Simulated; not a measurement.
# GaN (Fm-3m): phonons and vibrational spectra, part 2 of 3

Wanted: phonon frequencies of GaN (Fm-3m) and what follows from them.

DFT LDA, scalar-relativistic, plane waves, norm-conserving pseudopotentials.

So far. Step 4 (Tight relaxation): The forces vanish by symmetry and the pressure is 0.000 GPa, within the tolerances set. The cell now holds 9.12 Å³/atom. The relaxed cell has a = 4.179 Å (conventional setting).

## (5) Linear response at the zone centre

The zone centre comes first: it holds the modes that light can see, as far as symmetry allows. The response to a homogeneous field gives the Born charges and the dielectric tensor, and its change with displacement the Raman tensors.

Input file input.yaml:

```yaml
crystal:
  lattice:
    - [0.0, 2.0896594953, 2.0896594953]
    - [2.0896594953, 0.0, 2.0896594953]
    - [2.0896594953, 2.0896594953, 0.0]
  atoms:
    - { symbol: Ga, position: [0.0, 0.0, 0.0] }
    - { symbol: "N", position: [0.5, 0.5, 0.5] }
kpoints:
  mp_grid: { grid: [12, 12, 12] }
hamiltonian:
  xc: lda
  pseudopotentials: { kind: nc }
scf:
  occupations: { method: fixed }
output:
  eigenvalues: true
phonons:
  method: dfpt
  dielectric: true
  rigid_motions: translations
  raman: true
```

On the command line:

```
> dft run input.yaml --threads 4 --pin off --max-ram 10240MiB --backend cpu --events-out ev --progress --plain --runs-dir out
```

Output:

```text
[...]
Crystal: 2 atoms, lattice volume = 18.250 Å³
Basis set: ecut = 1142.878222 eV, 1639 PW (Γ), exchange–correlation on 72×72×72 points (8 copies of the dense FFT grid, shifted against one another)
Bands: 13, of which v1, the nominal top of the filled ones, is band 9 counted from 1 (8 counted from 0)
Symmetry: 48 space group operations
k-points: 163 of 1728 (irreducible under 8 space group operations, time reversal used)
[...]
SCF iter   1: F=—  HF=-2360.818990 eV  |F-HF|=—  |Δ(HF+E_count)|=         —  Δρ=9.24e-2  dr2=1.51e0  ethr=3.10e-3  ⟨swp⟩=4.7  Hψ=10261  notcnv=0  defer=287
[...]
SCF iter   8: F=-2360.380376 eV  HF=-2360.380376 eV  |F-HF|=3.55e-11  |Δ(HF+E_count)|=   2.25e-9  Δρ=9.11e-7  dr2=5.43e-11  ethr=1.00e-12  ⟨swp⟩=6.3  Hψ=14292  notcnv=0
SCF 1 converged in 8 iterations: F = -2360.380376 eV  dr2 = 5.43e-11
NSCF: frozen V_eff on 163 k-points
[...]
DFPT response loops at Γ: preconditioner auto → none (the input reference at scf.mixing.eps_inf says where Resta's filter doesn't serve); β = 0.50; Broyden in place of MSR1
── the response to a field inside a basis, on 14×14×14 k-points: an SCF that follows is theirs, and a resumed run solves both again ──
Bands: 10, of which v1, the nominal top of the filled ones, is band 9 counted from 1 (8 counted from 0)
k-points: 280
[...]
Eigensolver: Dense (280 Hₖ)
SCF iter   1: F=—  HF=-2360.376374 eV  |F-HF|=—  |Δ(HF+E_count)|=         —  Δρ=1.21e-4  dr2=3.23e-7  ethr=1.00e-1
[...]
SCF iter   5: F=-2360.376375 eV  HF=-2360.376375 eV  |F-HF|=9.09e-13  |Δ(HF+E_count)|=  3.46e-10  Δρ=2.12e-7  dr2=1.55e-12  ethr=8.65e-12
SCF 1 converged in 5 iterations: F = -2360.376375 eV  dr2 = 1.55e-12
[...]
SCF converged after 8 iterations
Free energy (F): -2360.380376 eV
[...]
Internal energy: -2360.380376 eV  (E = F + TS)
E sigma→0 (E₀):  -2360.380376 eV
Fermi energy:    14.635407 eV
[...]
--- Band table (eV; the first three rows and the last of 163) ---
  k-point 0: bands = [... 5 lower, 0.5087, 14.0743, 14.0743, 14.0743, 17.3227, 29.4463, 29.4463, 29.4463]
  k-point 1: bands = [... 5 lower, 0.4979, 13.2371, 14.0919, 14.0919, 17.9925, 27.4512, 28.9110, 28.9110]
  k-point 2: bands = [... 5 lower, 0.4936, 11.5981, 14.1448, 14.1448, 19.0773, 25.5261, 27.4944, 27.4944]
  k-point 162: bands = [... 5 lower, 3.5529, 9.0531, 9.0531, 9.8254, 19.8583, 24.6944, 25.0836, 25.0836]
--- Phonons (Γ-DFPT): 2 representative perturbations + reference, on 163 of 1728 k-points (Σ response iterations 6) ---
  k mesh reduced under 8 symmetry operations, with k and −k counted as one. Each operation leaves every solved perturbation unchanged. A smaller set is not considered because the run solves the response to a homogeneous field
  ASR residual: 7.875e-4 → 0.000e0 eV/Å²; symmetrization residual: 4.006e-6 eV/Å²
  ASR residual per site (eV/Å²): 7.88e-4 7.49e-4
  Γ frequencies (cm⁻¹): 0.00 0.00 0.00 249.44 249.44 249.44
  ε∞ (high-frequency dielectric tensor):
        8.011681     0.000000    -0.000000
        0.000000     8.011681    -0.000000
       -0.000000    -0.000000     8.011681
  ε⁰ (static dielectric tensor: ions relaxed, cell fixed):
       55.973805    -0.000000    -0.000000
       -0.000000    55.973805     0.000000
       -0.000000     0.000000    55.973805
  ε⁰ − ε∞ (ionic part):
       47.962125    -0.000000    -0.000000
       -0.000000    47.962125     0.000000
       -0.000000     0.000000    47.962125
  softest optical mode at Γ: 249.44 cm⁻¹; the repairs (sum rule, projections) moved no ω² at Γ by more than (3.87 cm⁻¹)²
  Born effective charges Z* (e; rows j = field, columns β = displacement):
    site 0:
         3.59295   -0.00000   -0.00000
         0.00000    3.59295    0.00000
         0.00000   -0.00000    3.59295
    site 1:
        -3.59295    0.00000    0.00000
        -0.00000   -3.59295   -0.00000
        -0.00000    0.00000   -3.59295
  Z* charge neutrality: 5.978e-4 e pre-enforcement
  solved inside a basis spanned on kpoints, on 14×14×14 k-points transformed towards the longest dipole: ε∞ is read to err by 2.1e-2, Z* by 1.4e-2 e (field_mesh: kpoints solves on kpoints); Z* is corrected for what the basis lacks
  Raman tensors (in the event stream and the table raman_tensors.tsv): an entry may err by 5.6e-4 Å², one of the second-order susceptibility by 7.6e-20 pm/V (basis, points and sum rule); their sum over the sites missed zero by 1.306e-21 Å² ahead of its enforcement
  optical modes at Γ without the LO–TO term, one row a degenerate level:
      ω (cm⁻¹)  modes    IR ((D/Å)²/amu)  static Raman (Å⁴/amu)  depolarisation
        249.44      3            76.6032                 0.0000               —
  optical modes at Γ + LO–TO along q̂ = [1.0000, 0.0000, 0.0000]:
      ω (cm⁻¹)  modes    IR ((D/Å)²/amu)  static Raman (Å⁴/amu)  depolarisation
        249.44      2            51.0688                 0.0000               —
        659.32      1            25.5344                 0.0000               —
  optical modes at Γ + LO–TO along q̂ = [0.0000, 1.0000, 0.0000]:
      ω (cm⁻¹)  modes    IR ((D/Å)²/amu)  static Raman (Å⁴/amu)  depolarisation
        249.44      2            51.0688                 0.0000               —
        659.32      1            25.5344                 0.0000               —
  optical modes at Γ + LO–TO along q̂ = [0.0000, 0.0000, 1.0000]:
      ω (cm⁻¹)  modes    IR ((D/Å)²/amu)  static Raman (Å⁴/amu)  depolarisation
        249.44      2            51.0688                 0.0000               —
        659.32      1            25.5344                 0.0000               —
```

Elapsed: 2.3 min, on 4 threads of Arm Neoverse V1, shared host; peak memory 1.6 GiB; 9.1 min of CPU time.

The column dr2 measures how far the density is from self-consistency, as an energy; F and HF (Harris–Foulkes) agree once it is small.

This step gave:

```yaml
sum_rule_residual_before_enforcement: 7.88e-4 eV/Å²
miss_of_the_charge_sum_rule: 5.98e-4 e
estimated_error_of_the_dielectric_tensor: 0.02114
estimated_error_of_the_born_charges: 0.01401 e
point_group: m-3m
highest_optical_mode_at_the_zone_centre_no_lo_to_term: 249.4 cm⁻¹
lowest_optical_zone_centre_mode: 249.4 cm⁻¹
mean_high_frequency_dielectric_constant: 8.012
largest_born_charge_third_of_the_trace: 3.593 e
mean_static_dielectric_constant: 55.97
top_of_the_zone_centre_spectrum_with_the_field: 659.3 cm⁻¹
```

Without the LO-TO term. Patterns of degenerate modes are one choice out of their space. The modes at Γ (shares of kinetic energy by element, %):

```tsv
mode	frequency (cm⁻¹)	symmetry	Ga %	N %
1	0.0	acoustic	83	17
2	0.0	acoustic	83	17
3	0.0	acoustic	83	17
4	249.4	T1u	17	83
5	249.4	T1u	17	83
6	249.4	T1u	17	83
```

Displacements in mode 5 (249.4 cm⁻¹), the largest set to 1:
```
Ga1  0.00  0.00 -0.20
N2   0.00  0.00  1.00
```

Optical modes at the zone centre, without and with the macroscopic field of the longitudinal modes; each column is sorted by frequency, so a row need not hold one and the same mode. Modes with and without the field, by row:

```tsv
rank among optical modes	no field (cm⁻¹)	q along (1, 0, 0) (cm⁻¹)
1	249.4	249.4
2	249.4	249.4
3	249.4	659.3
```

Born charge (rows field, columns displacement) (e), principal values of the symmetric part by kind of site:

```tsv
atom	atoms with these values	low	middle	high	mean
Ga1	1	3.59	3.59	3.59	3.59
N2	1	-3.59	-3.59	-3.59	-3.59
```

In full for Ga1:

```
3.59 0.00 0.00
0.00 3.59 0.00
0.00 0.00 3.59
```

High-frequency dielectric tensor:

```
8.01 0.00 0.00
0.00 8.01 0.00
0.00 0.00 8.01
```

Static dielectric tensor (ions relaxed, fixed cell):

```
55.97  0.00  0.00
 0.00 55.97  0.00
 0.00  0.00 55.97
```

Transverse modes. Lines of the infrared spectrum (strongest = 100):

```tsv
position (cm⁻¹)	label	relative intensity
249	T1u	100
```

Before it was imposed, the acoustic sum rule was missed by 7.9e-4 eV/Å² and the charge sum rule by 6.0e-4 e. Small misses are needed for a sound result but don't prove that mesh and cutoff are converged. The lowest optical mode is real, 249 cm⁻¹.

## (6) The dispersion

Stability and thermal properties need the whole zone. Linear response on a 4×4×4 q mesh gives force constants as far as a supercell of that size would, and the tensors from the zone-centre run are typed in so that the long-range dipole term is interpolated apart.

input.yaml, the sections that differ from step 5:

```yaml
phonons:
  method: dfpt
  qmesh: [4, 4, 4]
  temperatures: { t_max: 1000, t_step: 50 }
  qpath:
    path:
      - [[0.0, 0.0, 0.0], [0.5, 0.0, 0.5], [0.625, 0.25, 0.625]]
      - [[0.375, 0.375, 0.75], [0.0, 0.0, 0.0], [0.5, 0.5, 0.5], [0.5, 0.25, 0.75], [0.5, 0.0, 0.5]]
    npoints: 10
  non_analytic_term:
    high_frequency_dielectric_tensor: [[8.0117, 0.0, 0.0], [0.0, 8.0117, 0.0], [0.0, 0.0, 8.0117]]
    born_effective_charges:
      - { species: Ga, tensor: [[3.593, 0.0, 0.0], [0.0, 3.593, 0.0], [0.0, 0.0, 3.593]] }
      - { species: "N", tensor: [[-3.593, 0.0, 0.0], [0.0, -3.593, 0.0], [0.0, 0.0, -3.593]] }
    source: "zone-centre run at this cell"
# crystal, kpoints, hamiltonian, scf, output: as in step 5
```

Output:

```text
[...]
Crystal: 2 atoms, lattice volume = 18.250 Å³
Basis set: ecut = 1142.878222 eV, 1639 PW (Γ), exchange–correlation on 72×72×72 points (8 copies of the dense FFT grid, shifted against one another)
Bands: 13, of which v1, the nominal top of the filled ones, is band 9 counted from 1 (8 counted from 0)
Symmetry: 48 space group operations
k-points: 72 of 1728
[...]
SCF iter   1: F=—  HF=-2360.818967 eV  |F-HF|=—  |Δ(HF+E_count)|=         —  Δρ=9.24e-2  dr2=1.51e0  ethr=3.10e-3  ⟨swp⟩=4.7  Hψ=4535  notcnv=0  defer=124
[...]
SCF iter   9: F=-2360.380376 eV  HF=-2360.380376 eV  |F-HF|=0.00e0  |Δ(HF+E_count)|=  1.82e-11  Δρ=1.90e-8  dr2=2.52e-14  ethr=1.00e-12  ⟨swp⟩=7.1  Hψ=5006  notcnv=0
SCF 1 converged in 9 iterations: F = -2360.380376 eV  dr2 = 2.52e-14
[...]
DFPT response loops at q = (0, 0, 0) (fractional): preconditioner auto → none (the input reference at scf.mixing.eps_inf says where Resta's filter doesn't serve); β = 0.50; Broyden in place of MSR1
[...]
SCF converged after 9 iterations
Free energy (F): -2360.380376 eV
[...]
Internal energy: -2360.380376 eV  (E = F + TS)
E sigma→0 (E₀):  -2360.380376 eV
Fermi energy:    14.635405 eV
[...]
--- Band table (eV; the first three rows and the last of 72) ---
  k-point 0: bands = [... 5 lower, 0.5087, 14.0743, 14.0743, 14.0743, 17.3227, 29.4463, 29.4463, 29.4463]
  k-point 1: bands = [... 5 lower, 0.4979, 13.2371, 14.0918, 14.0918, 17.9925, 27.4512, 28.9110, 28.9110]
  k-point 2: bands = [... 5 lower, 0.4937, 11.5981, 14.1448, 14.1448, 19.0773, 25.5261, 27.4944, 27.4944]
  k-point 71: bands = [... 5 lower, 3.5529, 9.0531, 9.0531, 9.8254, 19.8583, 24.6944, 25.0836, 25.0836]
--- Phonons (Γ-DFPT): 2 representative perturbations + reference (Σ response iterations 6) ---
  ASR residual: 1.831e-5 → 0.000e0 eV/Å²; symmetrization residual: 2.894e-7 eV/Å²
  ASR residual per site (eV/Å²): 1.83e-5 1.67e-5
  Γ frequencies (cm⁻¹): 0.00 0.00 0.00 249.44 249.44 249.44
--- Phonons (arbitrary-q DFPT): 8 irreducible q on the 4×4×4 mesh ---
  q = [0.0000, 0.0000, 0.0000] (star 1, of the zone-centre solve; hermiticity 2.17e-7, symmetrization 2.70e-14): -0.00 0.00 0.00 249.44 249.44 249.44
  q = [0.0000, 0.0000, 0.2500] (star 8, 2 solved perturbations on 936 of 1728 k-point pairs; hermiticity 4.82e-8, symmetrization 2.57e-12, the responses' own estimated error 2.1e-5 eV/Å²): 117.78 117.78 254.33 254.33 265.92 660.42
[...]
q = [0.0000, 0.2500, 0.2500] (star 6, 4 solved perturbations in 1608 linear systems a pass and spin channel, the states on 510 of 1728 k-point pairs; hermiticity 1.73e-7, symmetrization 7.62e-13, the responses' own estimated error 2.4e-5 eV/Å²): 136.65 136.65 227.48 370.20 370.20 624.21
[...]
sum rule: each row above includes the acoustic sum rule's correction from the zone centre's row sums; it moved no ω² by more than (0.57 cm⁻¹)²
  mesh force constants: q→R imaginary residual 1.40e-18; ASR residual 1.831e-5 → 0.000e0 eV/Å²; symmetrization residual 5.329e-15 eV/Å²
  interpolated dispersion: 63 rows × 6 modes
  density of states and harmonic sums: on the 28×28×28 q-mesh, interpolated from the force constants of a 4×4×4 supercell (with the dipole–dipole term of supplied tensors)
  largest difference from the sums on the solved wave vectors: F 4.79e-3 eV, S 8.90e-6 and C_V 3.94e-6 eV/K
  zero-point energy: 0.121689 eV/cell   skipped modes (ω ≤ 0): 3   left out of the sums: 2.28e-5 of the cell's modes: C_V's classical limit lies that fraction below 3 k_B per atom; for a crystal, a wire or a layer, F and S can be off by more, and a phonons.interpolated_qmesh denser along its periods is the remedy for the sampling
```

Wall time 3.6 min (4 threads); peak memory 3.6 GiB.

Numbers from this step:

| Property | Result |
| --- | --- |
| sum-rule residual before enforcement | 1.83e-5 eV/Å² |
| lowest frequency on the path | 0 cm⁻¹ |
| highest frequency on the path or at a solved wavevector | 661.1 cm⁻¹ |
| mean frequency | 327.2 cm⁻¹ |
| Debye temperature (second moment) | 682 K |
| logarithmic mean frequency | 287 cm⁻¹ |
| lowest mode on the q mesh (acoustic modes at Γ apart) | 117.8 cm⁻¹ |
| zero-point energy per atom | 60.84 meV |
| heat capacity at 300 K | 19.97 J/(mol atoms K) |
| vibrational entropy at 300 K | 19.80 J/(mol atoms K) |

Frequencies (cm⁻¹) solved at each irreducible wavevector; negative means imaginary. Frequencies by wavevector, by row:

```tsv
q in reciprocal lattice units	star	mode 1	mode 2	mode 3	mode 4	mode 5	mode 6
0 0 0	1	0	0	0	249.4	249.4	249.4
0 0 0.25	8	117.8	117.8	254.3	254.3	265.9	660.4
0 0 -0.5	4	155	155	188.5	188.5	377.8	649.6
0 0.25 0.25	6	136.7	136.7	227.5	370.2	370.2	624.2
0 0.25 -0.5	24	161.9	194.1	279.1	354.7	462.1	611.9
0 0.25 -0.25	12	148.1	190.3	230.3	291.5	482.5	624.3
0 -0.5 -0.5	3	166.8	166.8	258.3	427	427	586.6
0.25 -0.5 -0.25	6	212.2	222.7	222.7	490.4	534.5	534.5
```

Interpolated from a 4×4×4 q mesh, with the LO-TO term (at Γ the limit along the path; where Γ stands inside the path, tables give the limit on arrival). The phonon branches at the labelled points (cm⁻¹):

```tsv
point	branch 1	branch 2	branch 3	branch 4	branch 5	branch 6
Γ	0	0	0	249	249	659
halfway	137	137	228	370	370	624
X	167	167	258	427	427	587
halfway	169	192	253	413	473	583
U	172	238	239	368	554	569
jump to K	172	238	239	368	554	569
halfway	121	167	219	269	405	636
Γ	0	0	0	249	249	659
halfway	118	118	254	254	266	660
L	155	155	188	188	378	650
halfway	168	191	300	317	449	627
W	212	223	223	490	534	534
halfway	188	192	249	459	463	577
X	167	167	258	427	427	587
```

The phonon branches as a text plot (rows in cm⁻¹):

```
    647 |****                   **********************
    620 |    *****          ****                      **
    592 |         *******  *                            *     ***
    565 |                ***                                **
    537 |                *  *                            ***
    510 |               *                               *  *
    482 |              *     **                        * *****
    455 |                      *                      *       *
    427 |        *******                                       **
    399 |       *       *       *                    *  *
    372 |      *         **                     *****
    344 |    **                  *            **       *
    317 |                  *      **         *       **
    289 |   *               ****    *               ****
    262 |***     ********  *    *    ********      *    *     ***
    234 |      **        *** **  ****      * **     *    *****
    207 |    **         *   ***** **           ** **   *******
    179 |   *        *******   **         *      *  *****     ***
    152 |       *****       ***  *            ********
    124 |  * ***               ** ***    *  **
     96 |   *                    ****     **
     69 | **                        **  **
     41 | *                          *  *
     14 |*                            **
         Γ           X  U|K            Γ         L        W     X
```

Tetrahedra on a 28×28×28 mesh, mean over bins of 10 cm-1. Interpolated from a 4×4×4 q mesh. Phonon density of states against wavenumber; read off at these points:

```tsv
wavenumber (cm⁻¹)	phonon density of states (1/cm⁻¹/cell)
5	0
25	6.0e-5
45	2.7e-4
55	4.5e-4
75	0.00105
95	0.00237
115	0.00519
125	0.00774
145	0.0187
165	0.0340
185	0.0192
205	0.0138
215	0.0127
235	0.00958
255	0.0268
275	0.0172
295	0.0128
305	0.0123
325	0.00636
345	0.00667
365	0.00856
375	0.00925
395	0.0077
415	0.00841
435	0.00733
455	0.00604
465	0.00559
485	0.00494
505	0.00458
525	0.00389
545	0.00173
555	0.00117
575	0.005
595	0.00874
615	0.0116
625	0.0139
645	0.0157
665	1.7e-4
```

[end of part 2 of 3]

[Logs are printed without paths, hosts, clocks, repeated set-up lines and the standing remarks that a program may print on its own settings, such as how far it seeks lower states.]

[Hosts, paths, dates, database ids (printed as entryN), source tags and the programs' standing remarks are cut or masked in the printed files.]
